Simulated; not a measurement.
# One crystal, many levels of theory: Te2Mo (layers cut from the bulk crystal), part 2 of 2

Aim: the gap of Te2Mo (layers cut from the bulk crystal) at several levels of theory on one structure, with the time that each takes.

Density functionals, hybrids and G0W0, plane waves, PAW. Known limits of the many-body steps: finite bands, screening cutoff and k mesh; no spin-orbit coupling in G0W0; screening cutoff under 40 eV in some runs.

So far. Step 4 (HSE06 on the 6×6×1 mesh): Over mesh and listed points the gap is 0.934 eV, from k = Γ to k = (0.200, 0.200, 0.000). The least direct gap found is 1.518 eV, at k = (0.333, 0.333, 0.000). On the 6×6×1 mesh alone the same run gives 1.066 eV, so that mesh misses an edge of HSE06: 1.066 − 0.934 = +0.132 eV. HSE06 against PBEsol: 0.934 − 0.533 = +0.401 eV. Mesh, set of files and cutoff are the same, but the valence top lies at another k point, so this need not be the shift of one pair of states.

In doubt: masses and optical values from hybrid runs of this build are listed as unsure, which bears on the screening that GW takes from such a start.

**6. G0W0@HSE06, 6×6×1 mesh, 361 empty bands, screening to 42 eV, PAW set soft_1 files**

This step: G0W0 on HSE06, plane waves, PAW; PAW set soft_1.

input.yaml

```yaml
crystal:
  lattice:
    - [3.4375629515, 0.0, 0.0]
    - [-1.7187814758, 2.9770168431, 0.0]
    - [0.0, 0.0, 57.1]
  atoms:
    - { symbol: Te, position: [0.3333333333, 0.6666666667, 0.3514616188] }
    - { symbol: Mo, position: [0.6666666667, 0.3333333333, 0.3832417998] }
    - { symbol: Te, position: [0.3333333333, 0.6666666667, 0.415090619] }
    - { symbol: Te, position: [0.6666666667, 0.3333333333, 0.4682266718] }
    - { symbol: Mo, position: [0.3333333333, 0.6666666667, 0.5] }
    - { symbol: Te, position: [0.6666666667, 0.3333333333, 0.5317733282] }
    - { symbol: Te, position: [0.3333333333, 0.6666666667, 0.584909381] }
    - { symbol: Mo, position: [0.6666666667, 0.3333333333, 0.6167582002] }
    - { symbol: Te, position: [0.3333333333, 0.6666666667, 0.6485383812] }
  periodic: [true, true, false]
kpoints:
  mp_grid: { grid: [6, 6, 1] }
hamiltonian:
  xc: hse06
  pseudopotentials: { kind: paw, paw: { folder: soft_1 } }
scf:
  occupations: { method: fixed }
gw:
  n_empty_bands: 361
  ecut_chi: 42
  qp_bands: [v3, c3]
  qp_kpoints: band_edges
  screening: { model: contour_deformation }
```

Command:

```bash
dft run input.yaml --threads 2 --pin off --max-ram 73728MiB --backend cuda --events-out ev --progress --plain --runs-dir out --devices 1 --max-vram 13GiB
```

Numbers of over 12 decimals in the logs are rounded to 6 here.

The log of the run:

```text
GPUs: using 1 of 1 available (devices: 1).
[...]
GPU FFT provider: cuFFT
GPU libraries: cuBLAS 13.8.2, cuFFT 12.4.0, cuSOLVER 12.3.4
Crystal: 9 atoms, lattice volume = 584.343 Å³
Basis set: ecut = 420 eV, 11351 PW (Γ)
Bands: 83, of which v1, the nominal top of the filled ones, is band 69 counted from 1 (68 counted from 0)
Symmetry: 12 space group operations
[...]
k-points: 7 of 36 (time reversal used)
[...]
1    67     -6.0605   -17.5513     1.3956   -16.6599  0.7535    -5.5607    -5.5563  root
     1    68     -5.4198   -18.1184     1.0895   -17.6173  0.7651    -4.8359    -4.8313  root
[...]
6    69     -5.0157   -18.1915     0.6298   -18.1909  0.7512    -4.3911    -4.3866  root
     6    70     -3.4976   -12.5415    -3.0872   -16.1403  0.7734    -2.9816    -2.9860  root
     6    71     -3.3360   -15.1716    -3.4088   -19.2734  0.7486    -2.6330    -2.6431  root
     6    72     -3.3291   -15.1197    -3.4245   -19.2440  0.7429    -2.6182    -2.6294  root
[key lines of the parts left out:]
Free energy (F): -56783.048493 eV
Fermi energy:    -4.805804 eV
```

The job ended after 1.9 min (1 × NVIDIA H100 80GB HBM3 (shared by 6 runs) with 2 threads of AMD EPYC 7R13 (Zen 3), shared host; peak memory 3.6 GiB; 2.3 min of CPU time).

This step gave:

```yaml
bands_summed: 430
plane_waves_in_the_screening_matrix: 343
g0w0_gap_over_the_corrected_points: 1.018 eV
k_of_the_valence_top: 0, 0, 0
k_of_the_conduction_bottom: 0.1667, 0.1667, 0
starting_gap_on_the_mesh: 1.066 eV
z_at_the_valence_top: 0.7665
z_at_the_conduction_bottom: 0.7680
least_direct_g0w0_gap_over_the_corrected_points: 1.401 eV
```

Over all 7 irreducible mesh points the G0W0 gap is 1.018 eV, from k = Γ to k = (0.167, 0.167, 0.000). The HSE06 gap of this run on the mesh is 1.066 eV. The two states that bound the G0W0 gap lie that far apart at the start, so the correction of the gap is 1.018 − 1.066 = −0.048 eV. G0W0@HSE06 against G0W0@PBEsol with 846 bands: 1.018 − 0.897 = +0.121 eV. The runs also differ in empty bands (777 and 361) and screening cutoff (eV) (70.0 and 42), so how much of this comes from the start alone is not known.

**7. Gap and time by level**

Each gap is the least one over the points named; times are wall times on shared hosts, not benchmarks. A G0W0 time includes the run's own self-consistent start. Runs with listed points see these and the mesh alone, so an edge that moves elsewhere is missed. Rows marked * are further runs, not shown as steps, whose inputs differ from the G0W0 step on the same start in the columns given; solver thresholds can differ too.

```tsv
level	mesh	files, cutoff	bands summed, screening	points	gap (eV)	valence top	conduction bottom	least direct gap (eV)	time
PBEsol	6×6×1	soft_1 PAW, 420 eV	-	mesh and path	0.533	(0.033, 0.033, 0.000)	(0.200, 0.200, 0.000)	1.093	8 s
PBEsol+SOC	6×6×1	soft_1 PAW, 420 eV	-	mesh and listed points	0.549	Γ	(0.200, 0.200, 0.000)	1.018	9.8 s
HSE06	6×6×1	soft_1 PAW, 420 eV	-	mesh and listed points	0.934	Γ	(0.200, 0.200, 0.000)	1.518	80 s
G0W0@PBEsol*	6×6×1	soft_1 PAW, 420 eV	379, 38 eV	all 7 irreducible mesh points	0.832	Γ	(0.167, 0.167, 0.000)	1.192	32 s
G0W0@PBEsol	6×6×1	soft_1 PAW, 420 eV	846, 70 eV	all 7 irreducible mesh points	0.897	Γ	(0.167, 0.167, 0.000)	1.243	47 s
G0W0@HSE06	6×6×1	soft_1 PAW, 420 eV	430, 42 eV	all 7 irreducible mesh points	1.018	Γ	(0.167, 0.167, 0.000)	1.401	1.9 min
```

**8. Summary of results**

```yaml
pbesol_over_mesh_and_path: 0.533 eV
pbesol_soc_over_mesh_and_listed_points: 0.549 eV
hse06_over_mesh_and_listed_points: 0.934 eV
g0w0_pbesol_846_bands_6x6x1_over_all_7_irreducible_mesh_points: 0.897 eV
g0w0_hse06_over_all_7_irreducible_mesh_points: 1.018 eV
known_limits: finite bands, screening cutoff and k mesh; no spin-orbit coupling in G0W0; screening cutoff under 40 eV in some runs
```

What this shows: The rows run from 0.533 eV (PBEsol) to 1.018 eV (G0W0@HSE06). They differ in bands and screening cutoff of G0W0 and the points over which the gap was sought as well as in level, so only pairs that share these are like for like. G0W0@PBEsol (846 bands, 6×6×1) moves the gap of its own start on the mesh by 0.897 − 0.674 = +0.223 eV, between the same two levels. Over mesh and path, PBEsol puts the valence top at k = (0.033, 0.033, 0.000) and conduction bottom at k = (0.200, 0.200, 0.000), where no G0W0 correction was computed. The G0W0 gap over the whole zone is therefore not known from this run; at its settings it can only be equal to or under the 0.897 eV found, and no correction is carried over from another point. For the start itself the gap is 0.533 eV over mesh and path and 0.674 eV on the mesh of the G0W0 run. G0W0@HSE06 moves the gap of its own start on the mesh by 1.018 − 1.066 = −0.048 eV, between the same two levels. Over mesh and listed points, HSE06 puts the conduction bottom at k = (0.200, 0.200, 0.000), where no G0W0 correction was computed. The G0W0 gap over the whole zone is therefore not known from this run; at its settings it can only be equal to or under the 1.018 eV found, and no correction is carried over from another point. For the start itself the gap is 0.934 eV over mesh and listed points and 1.066 eV on the mesh of the G0W0 run. What spin-orbit coupling does to the G0W0 levels was not computed, so no sum with the G0W0 gap is formed. For G0W0@PBEsol: from 379 bands and 38 eV to 846 bands and 70 eV the gap moves by 0.897 − 0.832 = +0.065 eV; bands and screening cutoff rise together, so their parts are not told apart. Two runs can't test a law of convergence, so the limit is not known. The other G0W0 rows are shown at one basis each (430 bands), so their distance from the limit is not known here. The G0W0 runs are scalar-relativistic. No pair of G0W0 runs that differ in the mesh alone is shown (6×6×1 is a supercell whose nearest images lie 21 Å apart), so the error from the mesh is not known here. G0W0 is shown with one set of atomic data (soft_1 PAW), so the error from the files is not known here. A screening cutoff under 40 eV is crude: G0W0@PBEsol with 379 bands at 38 eV.

[Paths, hosts, dates, memory and timing lines, banners, echoed tables and standing remarks are left out of the program output.]

[Logs are printed without paths, hosts, clocks, repeated set-up lines and the standing remarks that a program may print on its own settings, such as how far it seeks lower states.]

[Runs of the session that timed out or met a known fault of the program may be left out.]

[Cells called generated may have been cut or substituted from an entry of the Crystallography Open Database or the Materials Project.]

[Hosts, paths, dates, database ids (printed as entryN), source tags and the programs' standing remarks are cut or masked in the printed files.]
